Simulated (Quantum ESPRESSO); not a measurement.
**GaP (F-43m): modes at Γ and the response to a field**

Aim: the zone-centre modes of GaP (F-43m).

Method: DFT LDA, scalar-relativistic, plane waves, PseudoDojo norm-conserving pseudopotentials, in Quantum ESPRESSO 7.5.

**What experiment says.**

For GaP, zinc blende (literature value (Ref. 21), 300 K), “Temperature dependence of the optical phonon reflection band in GaP” (2021, arxiv:2105.06662) quotes earlier work: Raman mode (TO at Gamma) 367.3 cm⁻¹; infrared mode (TO at Gamma) 366.3 ± 0.3 cm⁻¹.

This is a report of a sequence of runs, with most program output left out.

**1. The starting structure**

Symmetry: F-43m, No. 216, cubic system. Conventional cell: a = 5.451 Å, b = 5.451 Å, c = 5.451 Å, α = 90.00°, β = 90.00°, γ = 90.00°. Nearest to Ga lie 4 P at 2.36 Å. P has 4 Ga at 2.36 Å nearest. Farther neighbours are not listed.

As a file:

```cif
data_structure
_symmetry_space_group_name_H-M 'P 1'
_symmetry_Int_Tables_number 1
_cell_length_a 3.8541
_cell_length_b 3.8541
_cell_length_c 3.8541
_cell_angle_alpha 60.000
_cell_angle_beta 60.000
_cell_angle_gamma 60.000
_cell_volume 40.48
loop_
_atom_site_label
_atom_site_type_symbol
_atom_site_fract_x
_atom_site_fract_y
_atom_site_fract_z
_atom_site_occupancy
Ga1 Ga 0.00000 0.00000 0.00000 1
P2 P 0.25000 0.25000 0.25000 1
```

**2. A probe with smearing**

Before anything dear is run, a loose run with smearing shows whether this is a metal and how far the cell is from rest.

Input file probe.in:

```
 &control
    calculation='scf',
    prefix='x',
    outdir='./tmp',
    pseudo_dir='./pseudo',
    tprnfor=.true.,
    tstress=.true.,
    verbosity='high',
 /
 &system
    ibrav=2,
    celldm(1)=10.29995224,
    nat=2,
    ntyp=2,
    ecutwfc=88.0,
    occupations='smearing',
    smearing='gaussian',
    degauss=0.01,
 /
 &electrons
    conv_thr=1.0d-07,
    mixing_beta=0.7,
    electron_maxstep=100,
 /
ATOMIC_SPECIES
 Ga     69.7230  Ga.upf
 P      30.9738  P.upf
ATOMIC_POSITIONS crystal
 Ga     0.000000000   0.000000000   0.000000000
 P      0.250000000   0.250000000   0.250000000
K_POINTS automatic
 6 6 6 0 0 0
```

Run with:

```
$ OMP_NUM_THREADS=1 mpirun -n 4 pw.x -nk 4 -in probe.in > probe.out
```

Elapsed: 3.2 s, on 4 MPI ranks of Arm Neoverse V2, shared host.

Read from the output:

| Quantity | Value |
| --- | --- |
| volume per atom | 20.24 Å³ |
| pressure | -2.889 GPa |
| gap on the k-mesh | 1.498 eV |

A gap of 1.5 eV opens on this mesh, so the crystal is taken as an insulator; the start stands at -2.9 GPa.

**3. Relaxing the cell and atoms**

The relaxation runs at a cutoff a fifth above that of the response, since stress converges more slowly with the basis than frequencies do. Forces and stress are brought to rest with tight thresholds.

Input file relax.in:

```
 &control
    calculation='vc-relax',
    prefix='x',
    outdir='./tmp',
    pseudo_dir='./pseudo',
    tprnfor=.true.,
    tstress=.true.,
    forc_conv_thr=2.0d-05,
    etot_conv_thr=1.0d-07,
    nstep=40,
 /
 &system
    ibrav=2,
    celldm(1)=10.29995224,
    nat=2,
    ntyp=2,
    ecutwfc=106,
    occupations='fixed',
    nbnd=11,
 /
 &electrons
    conv_thr=1.0d-11,
    mixing_beta=0.7,
    electron_maxstep=100,
 /
 &ions
 /
 &cell
    press_conv_thr=0.2,
 /
ATOMIC_SPECIES
 Ga     69.7230  Ga.upf
 P      30.9738  P.upf
ATOMIC_POSITIONS crystal
 Ga     0.000000000   0.000000000   0.000000000
 P      0.250000000   0.250000000   0.250000000
K_POINTS automatic
 8 8 8 0 0 0
```

Run with:

```
$ OMP_NUM_THREADS=1 mpirun -n 4 pw.x -nk 4 -in relax.in > relax.out
```

Run time: 36 s. Hardware: 4 MPI ranks.

Relaxation path:

```
step  energy less that of the first step (eV)  largest force (eV/Å)  pressure (GPa)  volume (Å³)
   1                                   0.0000                0.0000           -2.92        40.48
   2                                  -0.0087                0.0000           -1.73        39.88
   3                                  -0.0131                0.0000            0.12        39.04
   4                                  -0.0131                0.0000            0.00        39.09
   5                                  -0.0131                0.0000            0.00        39.09
   6                                  -0.0130                0.0000            0.00        39.09
```

```
conventional cell, symmetrised  before  after  change
                         a (Å)   5.451  5.387  -1.2 %
                         b (Å)   5.451  5.387  -1.2 %
                         c (Å)   5.451  5.387  -1.2 %
              volume (Å³/atom)   20.24  19.54  -3.4 %
```

The relaxed structure:

```cif
data_structure
_symmetry_space_group_name_H-M 'P 1'
_symmetry_Int_Tables_number 1
_cell_length_a 3.8094
_cell_length_b 3.8094
_cell_length_c 3.8094
_cell_angle_alpha 60.000
_cell_angle_beta 60.000
_cell_angle_gamma 60.000
_cell_volume 39.09
loop_
_atom_site_label
_atom_site_type_symbol
_atom_site_fract_x
_atom_site_fract_y
_atom_site_fract_z
_atom_site_occupancy
Ga1 Ga 0.00000 0.00000 0.00000 1
P2 P 0.25000 0.25000 0.25000 1
```

The last row of the table of steps is pw.x's closing run on a basis chosen anew for the final cell, so its energy can jump.

Read from the output:

| Property | Result |
| --- | --- |
| volume per atom | 19.54 Å³ |
| pressure | 0 GPa |
| gap on the k-mesh | 1.438 eV |

The volume changes by -3.4 % from the cell with which this run began.

**4. Ground state**

Perturbation theory inherits every error of the wavefunctions, so the threshold is set near the limit of the arithmetic. With a gap, occupations are fixed, which also allows the response to an electric field.

Input file scf.in:

```
 &control
    calculation='scf',
    prefix='x',
    outdir='./tmp',
    pseudo_dir='./pseudo',
    tprnfor=.true.,
    tstress=.true.,
 /
 &system
    ibrav=2,
    celldm(1)=10.18056104,
    nat=2,
    ntyp=2,
    ecutwfc=88.0,
    occupations='fixed',
    nbnd=11,
 /
 &electrons
    conv_thr=1.0d-12,
    mixing_beta=0.7,
    electron_maxstep=100,
 /
ATOMIC_SPECIES
 Ga     69.7230  Ga.upf
 P      30.9738  P.upf
ATOMIC_POSITIONS crystal
 Ga     0.000000000   0.000000000   0.000000000
 P      0.250000000   0.250000000   0.250000000
K_POINTS automatic
 8 8 8 0 0 0
```

Run with:

```
$ OMP_NUM_THREADS=1 mpirun -n 4 pw.x -nk 4 -in scf.in > scf.out
```

Run time: 7.4 s. Hardware: 4 MPI ranks.

Read from the output:

```yaml
pressure: 0.001 GPa
```

The cell stands at 0.001 GPa, close enough for phonons.

**5. Zone-centre response**

At q = 0 one unit cell holds all displacements; symmetry groups them into irreducible representations that are solved one by one. The response to a field gives ε∞ and the Born charges, which polar modes need.

Input file ph.in:

```
phonons
 &inputph
    prefix='x',
    outdir='./tmp',
    fildyn='g.dyn',
    tr2_ph=1.0d-18,
    epsil=.true.,
 /
0.000000000000 0.000000000000 0.000000000000
```

Run with:

```
$ OMP_NUM_THREADS=1 mpirun -n 4 ph.x -nk 4 -in ph.in > ph.out
```

The job ended after 2.8 min (4 MPI ranks).

Numbers from this step:

* miss of the charge sum rule: 0.1193 e
* largest acoustic frequency at the zone centre before the sum rule: 3.14 cm⁻¹
* highest optical zone-centre mode (no LO-TO term): 365.3 cm⁻¹
* lowest optical zone-centre mode: 365.3 cm⁻¹
* mean high-frequency dielectric constant: 11.59
* largest Born charge in size (third of the trace): 2.160 e

Born charge (rows field, columns displacement), before the sum rule (e), principal values of the symmetric part by kind of site:

```
atom  atoms with these values    low  middle   high   mean
 Ga1                        1   2.04    2.04   2.04   2.04
  P2                        1  -2.16   -2.16  -2.16  -2.16
```

In full for P2:

```
-2.16  0.00  0.00
 0.00 -2.16  0.00
 0.00  0.00 -2.16
```

High-frequency dielectric tensor:

```
11.59  0.00  0.00
 0.00 11.59  0.00
 0.00  0.00 11.59
```

The acoustic modes at Γ come out as far as 3.1 cm⁻¹ from zero, where they should vanish, a small numerical error; the Born charges miss their sum rule by 0.12 e, too much: mesh or cutoff is short for the field response.

**6. Modes with the sum rule**

A rigid shift of the crystal must cost nothing, but grids and finite bases break this; the acoustic sum rule is imposed before the matrix is diagonalised again. With Born charges the intensities follow, and the static dielectric tensor.

Input file dynmat.in:

```
 &input
    fildyn='g.dyn',
    asr='simple',
    fileig='dynmat.eig',
    lperm=.true.,
 /
```

Run with:

```
$ dynmat.x -in dynmat.in > dynmat.out
```

Elapsed: 0.46 s, on 1 thread.

This step gave:

```
mean static dielectric constant : 13.53
```

Unit eigenvectors of the mass-weighted matrix after the sum rule; no LO-TO term. Modes at Γ, with each element's share of the kinetic energy:

```
mode  frequency (cm⁻¹)  symmetry  Ga %  P %
   1               0.0  acoustic    69   31
   2               0.0  acoustic    69   31
   3               0.0  acoustic    69   31
   4             365.3        T2    31   69
   5             365.3        T2    31   69
   6             365.3        T2    31   69
```

Displacements in mode 6 (365.3 cm⁻¹), the largest set to 1:
```
Ga1  0.00  0.00 -0.44
P2   0.00  0.00  1.00
```

Degenerate modes summed, no LO-TO term. Infrared lines, with heights relative to the strongest:

```
position (cm⁻¹)  lines merged  label  IR intensity, relative
            365             3     T2                     100
```

Static dielectric tensor (ions relaxed, fixed cell):

```
13.53  0.00  0.00
 0.00 13.53  0.00
 0.00  0.00 13.53
```

The rule moves no optical mode by more than 0.1 cm⁻¹.

**7. The LO-TO splitting (1 0 0)**

A longitudinal polar mode sets up a macroscopic field that stiffens it; the term hangs on the direction from which q goes to zero.

Input file dynmat.in:

```
 &input
    fildyn='g.dyn',
    asr='simple',
    fileig='dynmat.eig',
    q(1)=1.0,
    q(2)=0.0,
    q(3)=0.0,
 /
```

Run with:

```
$ dynmat.x -in dynmat.in > dynmat.out
```

Elapsed: 0.45 s, on 1 thread.

This step gave:

| Quantity | Value |
| --- | --- |
| highest mode moved by the LO-TO term | 394.7 cm⁻¹ |

Zone-centre frequencies as printed; negative means imaginary. Modes:

```
mode  frequency (cm⁻¹)
   1                 0
   2                 0
   3                 0
   4             365.3
   5             365.3
   6             394.7
```

The field moves one mode, from 365 to 395 cm⁻¹; the others stay.

**8. Outcome**

```yaml
space_group_after_relaxation: F-43m
volume_per_atom: 19.5 Å³
gap_on_the_k_mesh: 1.44 eV
highest_optical_zone_centre_mode_no_lo_to_term: 365.3 cm⁻¹
highest_mode_moved_by_the_lo_to_term_probably_not_converged_in_the_k_mesh: 394.7 cm⁻¹
mean_high_frequency_dielectric_constant_probably_not_converged_in_the_k_mesh: 11.6
largest_born_charge_in_size_third_of_the_trace_probably_not_converged_in_the_k_mesh: 2.16 e
mean_static_dielectric_constant_probably_not_converged_in_the_k_mesh: 13.5
imaginary_optical_modes_at_the_zone_centre_no_q_mesh_in_this_session: none
```

**Reading.** At the LDA level the optical modes of GaP (F-43m) at the zone centre (no LO-TO term) lie at 365 cm⁻¹. Along the directions run, the highest mode that the macroscopic field moves lies at 395 cm⁻¹. Lattice motion raises the mean dielectric constant from 11.59 to 13.53. The Born charges miss their sum rule by 0.12 e, a sign that the k mesh or the cutoff is short for the field response. ε∞, the Born charges and what follows from them are probably not converged in the k mesh. The Lyddane-Sachs-Teller relation holds: (ωLO/ωTO)² is 1.17 and ε₀/ε∞ is 1.17. These are harmonic frequencies at zero temperature: anharmonic shifts and linewidths and thermal expansion are left out.

Computed beside measured:

| quantity | measured | LDA PseudoDojo norm-conserving, Quantum ESPRESSO |
| --- | --- | --- |
| Raman mode, TO at Gamma (cm⁻¹) | 367.3 | 365 (-0.5 %) |
| infrared mode, TO at Gamma (cm⁻¹) | 366.3 | 365 (-0.3 %) |

Measured values from arxiv:2105.06662 (2021).

**Verdict.** The Raman mode is off by -0.5 %: good agreement. The infrared mode is off by -0.3 %: good agreement. The grades are ours: good and fair within 3 and 7 % for the Raman mode and 3 and 7 % for the infrared mode. For Raman mode and infrared mode the calculation has a static lattice, without zero-point motion or thermal expansion (measured at up to 300 K). Limits of convergence are named above.

[Host names and launcher messages were left out of these logs when they were recorded.]

[Logs are printed without paths, hosts, clocks, repeated set-up lines and the standing remarks that a program may print on its own settings, such as how far it seeks lower states.]

[Hosts, paths, dates, database ids (printed as entryN), source tags and the programs' standing remarks are cut or masked in the printed files.]
